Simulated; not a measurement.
# Charge state +2 of H_P in BP (F-43m), part 2 of 2

Aim: the structure, spin and electronic states of H_P in BP (F-43m) with charge +2. The model is a cell of 54 host atoms with 1 P taken out and 1 H put in.

Plane-wave PAW DFT, r2SCAN and PBEsol; relaxation and single points of a defect supercell at fixed charge in a uniform background.

So far. Step 2 (Geometry, r2SCAN): Among the atoms that came to bonding distance: B35–H10 1.25 Å (from 1.96).

### 3. Single point

Level of this step: plane-wave PAW DFT, r2SCAN; single point of a charged defect supercell on the structure relaxed with r2SCAN.

This run also reports how far each state near the gap is spread.

File qp2.point/input.yaml:

```yaml
crystal:
  checkpoint: "../qp2.relax.run"
  host: checkpoint
total_charge: 2
basis:
  ecutwfc: 500
  xc_grid: 2
hamiltonian:
  xc: r2scan
kpoints:
  mp_grid: { grid: [2, 2, 2], shift: [0.5, 0.5, 0.5] }
scf:
  occupations: { method: fixed }
  max_iter: 100
output:
  forces: true
  eigenvalues: true
  charged_corrections:
    epsilon: 9.31
    static_epsilon: 9.42
    defect_position: [0.25, 0.583333, 0.583333]
  eigenstates: { localisation: true }
  populations: true
checkpoint:
  read: "../qp2.relax.run"
  write: "../qp2.point.run"
  compress: false
  write_wavefunctions: false
  write_every: 100000
```

On the command line:

```sh
$ dft run input.yaml --threads 4 --pin off --max-ram 7536MiB --backend cpu --events-out ev --progress --plain --runs-dir out
```

Numbers of over 12 decimals in the logs are rounded to 6 here.

What it wrote:

```text
[...]
crystal.checkpoint: the structure is that of <dir>, a `relax` run, at its step 9: its result, under r2scan at a charge of 2 e; 54 atoms read, 0 with a starting moment; crystal.structure_sha256 for this input is
[...]
Crystal: 54 atoms, lattice volume = 630.197 Å³
Basis set: ecut = 500 eV, 16049 PW (Γ), exchange–correlation on 144×144×144 points (8 copies of the dense FFT grid, shifted against one another)
Bands: 159, of which v1, the nominal top of the filled ones, is band 105 counted from 1 (104 counted from 0)
Symmetry: 1 space group operations
[...]
k-points: 4 of 8 (time reversal used)
[...]
SCF iter   1: F=—  HF=-24020.958494 eV  |F-HF|=—  |Δ(HF+E_count)|=         —  Δρ=9.31e-7  dr2=8.69e-9  dr2_τ=8.58e-11  ethr=1.31e-11  ⟨swp⟩=3.0  Hψ=1474  notcnv=0
[...]
SCF iter   2: F=-24020.958494 eV  HF=-24020.958494 eV  |F-HF|=1.44e-9  |Δ(HF+E_count)|=   2.42e-9  Δρ=6.29e-7  dr2=4.12e-9  dr2_τ=3.79e-11  ethr=4.14e-12  ⟨swp⟩=2.0  Hψ=1072  notcnv=0
SCF 1 converged in 2 iterations: F = -24020.958494 eV  dr2 = 4.12e-9
[...]
SCF converged after 2 iterations
Free energy (F): -24020.958494 eV
[...]
Internal energy: -24020.958494 eV  (E = F + TS)
E sigma→0 (E₀):  -24020.958494 eV
Fermi energy:    8.472760 eV
[...]
--- Forces (eV/Å), atoms counted from 1 ---
  atom   1  B     -0.00088713    -0.00007127    -0.00023223
  atom   2  P     -0.00029055    -0.00071879    -0.00091348
  [... 7 atoms left out ...]
  atom  10  H     -0.00925863    -0.00889188    -0.01181967
  [... 1 atom left out ...]
  atom  12  P     -0.00091884    -0.00064169     0.00737308
  [... 3 atoms left out ...]
  atom  16  P     -0.00512274     0.00543710    -0.00243722
  atom  17  B      0.00797110    -0.00407116    -0.00302909
  [... 4 atoms left out ...]
  atom  22  P     -0.00342790     0.00351095     0.00487930
  [... 3 atoms left out ...]
  atom  26  P     -0.00315929     0.00156546     0.00446219
  [... 1 atom left out ...]
  atom  28  P      0.00514907    -0.00378369    -0.00123999
  atom  29  B     -0.00428886     0.00695890    -0.00301587
  [... 3 atoms left out ...]
  atom  33  B     -0.00466464    -0.00541800     0.00357077
  [... 1 atom left out ...]
  atom  35  B      0.00531207     0.00406451     0.00572176
  [... 19 atoms left out ...]
  max |Σ_I F_I| component: 2.02e-3 eV/Å
--- Charged-cell corrections in eV (Makov–Payne, q = +2.000 e, ε = 9.310 of the electrons, 9.420 with the ions) ---
[...]
E_corr1          = +1.042108  (monopole, q²α_M/2εL)
  F Makov-Payne    = n/a  (the rows are of the electrons' constant alone; dft place-levels tells what screens the charge)
[...]
--- Band table (eV) ---
[...]
[... further k-points left out ...]
--- Löwdin populations: 54 sites ---
  site symbol       q [e]
     0      B      3.6625
     1      P      4.2166
  [... 7 atoms left out ...]
     9      H      0.9559
  [... 1 atom left out ...]
    11      P      4.2057
  [... 3 atoms left out ...]
    15      P      4.2057
    16      B      3.3420
  [... 4 atoms left out ...]
    21      P      4.2125
  [... 3 atoms left out ...]
    25      P      4.2125
  [... 1 atom left out ...]
    27      P      4.2057
    28      B      3.3420
  [... 3 atoms left out ...]
    32      B      3.3419
  [... 1 atom left out ...]
    34      B      3.6385
  [... 19 atoms left out ...]
  spilling = 0.008461 (of n_electrons = 210.000000)
```

Run time: 19 s. Hardware: 4 threads of Arm Neoverse V2, shared host; peak memory 2.5 GiB; 72 s of CPU time.

States next to the filling edge at the first k-point, on the run's own zero (eigenstates.tsv). The participation number counts the atoms that a state is spread over, of 54; bands count from 0.

| spin | band | energy (eV) | occupation | participation | largest share on | share |
| --- | --- | --- | --- | --- | --- | --- |
| both | 99 | 7.401 | 2.00 | 43.9 | B19 | 0.03 |
| both | 100 | 7.652 | 2.00 | 46.4 | B43 | 0.04 |
| both | 101 | 7.652 | 2.00 | 46.4 | B15 | 0.04 |
| both | 102 | 7.723 | 2.00 | 45.0 | B9 | 0.04 |
| both | 103 | 8.473 | 2.00 | 43.2 | B9 | 0.04 |
| both | 104 | 8.473 | 2.00 | 43.2 | B9 | 0.04 |
| both | 105 | 8.972 | 0.00 | 14.1 | B17 | 0.14 |
| both | 106 | 10.420 | 0.00 | 11.5 | B29 | 0.22 |
| both | 107 | 10.420 | 0.00 | 11.5 | B33 | 0.26 |
| both | 108 | 10.879 | 0.00 | 52.0 | P4 | 0.03 |
| both | 109 | 10.941 | 0.00 | 46.8 | B33 | 0.05 |

Under r2SCAN at the first k-point of a 2×2×2 shifted mesh, the highest filled state is spread over 43 of 54 atoms, and the lowest empty one, 0.50 eV above it, is spread over 14 of 54 atoms.

Valence electrons by atom (Löwdin), nearest atoms first, with the excess over far atoms of the same element, which can also hold differences between inequivalent host sites (the log counts sites from 0):

```
atom  distance from the centre (Å)  electrons  excess
 H10                          0.73      0.956       -
 B35                          1.98      3.639  -0.006
 B29                          2.31      3.342  -0.302
 B33                          2.32      3.342  -0.302
 B17                          2.33      3.342  -0.302
 P28                          3.19      4.206  -0.009
 P12                          3.20      4.206  -0.009
 P16                          3.20      4.206  -0.009
```

### 4. Single point on the relaxed structure, PBEsol

PBEsol on the same structure is run to see how far the result rests on the functional, though not on the errors that semilocal functionals share.

File qp2.pbesol/input.yaml:

```yaml
crystal:
  checkpoint: "../qp2.relax.run"
  host: checkpoint
total_charge: 2
basis:
  ecutwfc: 420
  xc_grid: 2
hamiltonian:
  xc: pbesol
kpoints:
  mp_grid: { grid: [2, 2, 2], shift: [0.5, 0.5, 0.5] }
scf:
  occupations: { method: fermi_dirac, width: 0.01 }
  max_iter: 100
output:
  forces: true
  eigenvalues: true
  charged_corrections:
    epsilon: 9.31
    static_epsilon: 9.42
    defect_position: [0.25, 0.583333, 0.583333]
checkpoint:
  write: "../qp2.pbesol.run"
  compress: false
  write_wavefunctions: false
  write_every: 100000
```

What it wrote:

```text
[...]
Crystal: 54 atoms, lattice volume = 630.197 Å³
Basis set: ecut = 420 eV, 12339 PW (Γ), exchange–correlation on 144×144×144 points (8 copies of the dense FFT grid, shifted against one another)
Bands: 159, of which v1, the nominal top of the filled ones, is band 105 counted from 1 (104 counted from 0)
Symmetry: 1 space group operations
[...]
k-points: 4 of 8 (time reversal used)
[...]
SCF iter   1: F=—  HF=-23416.429987 eV  |F-HF|=—  |Δ(HF+E_count)|=         —  Δρ=9.56e-3  dr2=2.46e0  ethr=1.77e-3  ⟨swp⟩=7.0  Hψ=3234  notcnv=0  defer=61
[...]
SCF iter   4: F=—  HF=-23415.858194 eV  |F-HF|=—  |Δ(HF+E_count)|=   8.63e-3  Δρ=3.51e-4  dr2=1.38e-3  ethr=1.55e-5  ⟨swp⟩=3.0  Hψ=793  notcnv=0  defer=43
[...]
atom   1  B      0.00706042     0.00253792     0.00241429
  atom   2  P     -0.00314033    -0.00175164    -0.00188704
  [... 7 atoms left out ...]
  atom  10  H     -0.17649774    -0.17626737    -0.17810552
  [... 1 atom left out ...]
  atom  12  P     -0.02135987    -0.02109719    -0.00923806
  [... 3 atoms left out ...]
  atom  16  P     -0.02530325    -0.01122577    -0.02281178
  atom  17  B     -0.00353081     0.01822067     0.01929044
  [... 4 atoms left out ...]
  atom  22  P     -0.01397762     0.00522054     0.03345811
  [... 3 atoms left out ...]
  atom  26  P     -0.01390335     0.03053952     0.00619912
  [... 1 atom left out ...]
  atom  28  P     -0.01149632    -0.02400066    -0.02166929
  atom  29  B      0.01806510    -0.00455806     0.01920296
  [... 3 atoms left out ...]
  atom  33  B      0.01775465     0.01686422    -0.00785975
  [... 1 atom left out ...]
  atom  35  B      0.18398167     0.18286960     0.18376684
  [... 19 atoms left out ...]
  max |Σ_I F_I| component: 5.72e-6 eV/Å
[...]
E_corr1          = +1.042108  (monopole, q²α_M/2εL)
[...]
--- Band table (eV) ---
[...]
[... further k-points left out ...]
[key lines of the parts left out:]
SCF converged after 8 iterations
Free energy (F): -23415.858651 eV
Fermi energy:    8.640072 eV
```

It took 15 s on 4 threads; peak memory 2 GiB; 60 s of CPU time.

Under PBEsol at a 2×2×2 shifted mesh the largest force component on this structure is 0.18 eV/Å, so it isn't at rest in these settings. Filled and empty levels lie 0.33 eV apart, against 0.50 eV under r2SCAN at the same k-points.

From the caveats of place-levels on the r2SCAN run of this state at a 2×2×2 shifted mesh, each cut to its opening words:

- charge +2: it parts from the run at its places by a charge that spreads by about 1.4 Å along one vector (1.4 Å or more is wide), by its potential at epsilon 9.31, taken [...]
- charge +2: a band-filling correction moves a carrier to the host's band edge, which changes its energy by -0.172 eV
- charge +2: its alignment with the host at atomic sites is doubtful: the mean over the far sites moves by -0.2940 eV from their farther parts to their nearer, more than [...]

### 5. What came out

```json
{"charge": "+2", "total moment": "none, the run has no spin polarisation", "energy gained in the first finished relaxation of this state as set up": "2.96 eV, from the randomly displaced start", "largest displacement from the ideal sites (r2SCAN)": "0.73 Å", "neighbours of H10 (r2SCAN)": "B 1.25, P 2.63, P 2.63, P 2.63, B 2.65, B 2.66, B 2.66 Å", "move of H10 off its site": "0.73 Å", "highest filled state at the first k-point": "spread over 43 of 54 atoms", "lowest empty state at the first k-point": "0.50 eV above it, spread over 14 of 54 atoms"}
```

What this shows: At charge +2 the cell relaxes by 2.96 eV from its start (a figure that depends in part on that start) in its first finished relaxation; after the last one (r2SCAN) atoms stand up to 0.73 Å from the ideal sites; at the first k-point the highest filled state is spread over 43 of 54 atoms and the lowest empty one lies 0.50 eV above it. place-levels (r2SCAN) holds charge +2 at 0 μB (lowest) and 2 μB (0.60 eV over the lowest), and puts (+2/+1) at -0.27 eV (with band filling) above the valence top, with a gap of 1.41 eV. The energy fell by 2.963 eV from the randomly displaced start; against the sites as typed, H10 ends farthest off, by 0.73 Å, once the mean shift is taken out. H10 ends 0.73 Å from where it was put, so the defect's name tells the start alone. Against a neutral run at the same places, place-levels reads the difference in charge as wide (1.39 Å where it is widest against the cell, wide from 1.36 Å); the carrier so read can be that of either run. Under r2SCAN at a 2×2×2 shifted mesh, the place-levels run that reads this state adds a band-filling term of -0.17 eV, which it does where it finds carriers beyond a band edge of the host. Under PBEsol at a 2×2×2 shifted mesh, the place-levels run that reads this state adds a band-filling term of -0.34 eV, which it does where it finds carriers beyond a band edge of the host. Keep in mind: r2SCAN makes the gap too small and tends to spread out bound carriers.

[Logs are printed without paths, hosts, clocks, repeated set-up lines and the standing remarks that a program may print on its own settings, such as how far it seeks lower states.]

[Hosts, paths, dates, database ids (printed as entryN), source tags and the programs' standing remarks are cut or masked in the printed files.]

[A defect's name tells the site on which it was built; relaxed atoms can leave that site.]

[For some hosts the program warned that the k-mesh of the response run may be too coarse for force constants and the static dielectric constant; such warnings are not shown here.]
